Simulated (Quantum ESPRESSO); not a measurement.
# Ta: heat capacity C_V against temperature, fitted and tested on a withheld row

System: Ta, 1 Ta in the cell, space group Im-3m. Cell as run: a = 2.810, b = 2.810, c = 2.810 Å, angles 70.5, 109.5, 70.5°, 1 atoms. From the study “Ta (Im-3m): from the cell to the phonon bands”.

Method: DFT LDA, scalar-relativistic, plane waves, PseudoDojo norm-conserving pseudopotentials (Quantum ESPRESSO 7.5). Settings shared by all rows: cutoff 64 Ry, 16×16×16 k-mesh, Marzari-Vanderbilt occupations, smearing width 0.02 Ry, 4×4×4 q-mesh, acoustic sum rule “simple”, DOS mesh 20×20×20. These are harmonic frequencies at zero temperature: anharmonic shifts and linewidths and thermal expansion are left out. Spin-orbit coupling is left out, which can matter for the heavy elements here.

Harmonic thermodynamic functions per atom, summed over the density of states scaled to three modes an atom; melting is ignored.

Results; the value marked ? is withheld:

```csv
temperature (K),heat capacity C_V (J/mol-atom/K)
0,0.00
50,11.40
100,19.89
200,23.52
300,24.29
400,?
500,24.71
600,24.78
700,24.82
800,24.85
900,24.87
1000,24.88
```

Q: Choose a law, fit it, and give the withheld heat capacity C_V (temperature = 400 K).

**Law.** At high temperature the harmonic heat capacity approaches 3R as C_V = 3R (1 − Θ²/20T² + b/T⁴), a parabola in 1/T², with Θ the second-moment Debye temperature. Only rows above 0.85 × 3R are used. In symbols, C_V = c0 + c1 w + c2 w², w = 10⁴/T², with heat capacity C_V in J/mol-atom/K.

**Fit.** Least squares on 8 rows gives c0 = 24.9433, c1 = -5.9897 and c2 = 1.1808.

```csv
temperature (K),w,computed,fit,computed − fit
200,0.25,23.52,23.520,0.000
300,0.11111,24.29,24.292,-0.002
500,0.04,24.71,24.706,0.004
600,0.027778,24.78,24.778,0.002
700,0.020408,24.82,24.822,-0.002
800,0.015625,24.85,24.850,0.000
900,0.012346,24.87,24.870,0.000
1000,0.01,24.88,24.884,-0.004
```

The intercept, 24.94, stands against 3R = 24.94 J/(mol K). From the linear term, Θ = √(−20 × 10⁴ c1 / c0) = 219 K.

**Prediction.** At temperature = 400 K, w = 0.0625, so the law predicts 24.574 J/mol-atom/K. The computed value is 24.57 J/mol-atom/K, within one unit of its last digit of the prediction. The row lies between fitted rows, so this is an interpolation. The miss is of the size of the rounding of the printed values.

Measured cost of this study's runs, whether or not they are used above (LDA, Ta, 1 atom, k-mesh 16×16×16, cutoff 64 Ry), on shared hosts:

| program | run | q-mesh | hardware | wall time |
| --- | --- | --- | --- | --- |
| Quantum ESPRESSO's pw.x | SCF | – | 4 MPI ranks of Arm Neoverse V1 | 6.9 s |
| Quantum ESPRESSO's ph.x | phonons by linear response | 4×4×4 | 4 MPI ranks of Arm Neoverse V1 | 41 min |
| Quantum ESPRESSO's matdyn.x | phonon density of states | 4×4×4 | 1 thread of Arm Neoverse V1 | 3.5 s |

Each time is that of one step. Some steps read the files of earlier runs, which need not all be listed here.

[Host names and launcher messages were left out of these logs when they were recorded.]

[Logs are printed without paths, hosts, clocks, repeated set-up lines and the standing remarks that a program may print on its own settings, such as how far it seeks lower states.]

[Hosts, paths, dates, database ids (printed as entryN), source tags and the programs' standing remarks are cut or masked in the printed files.]
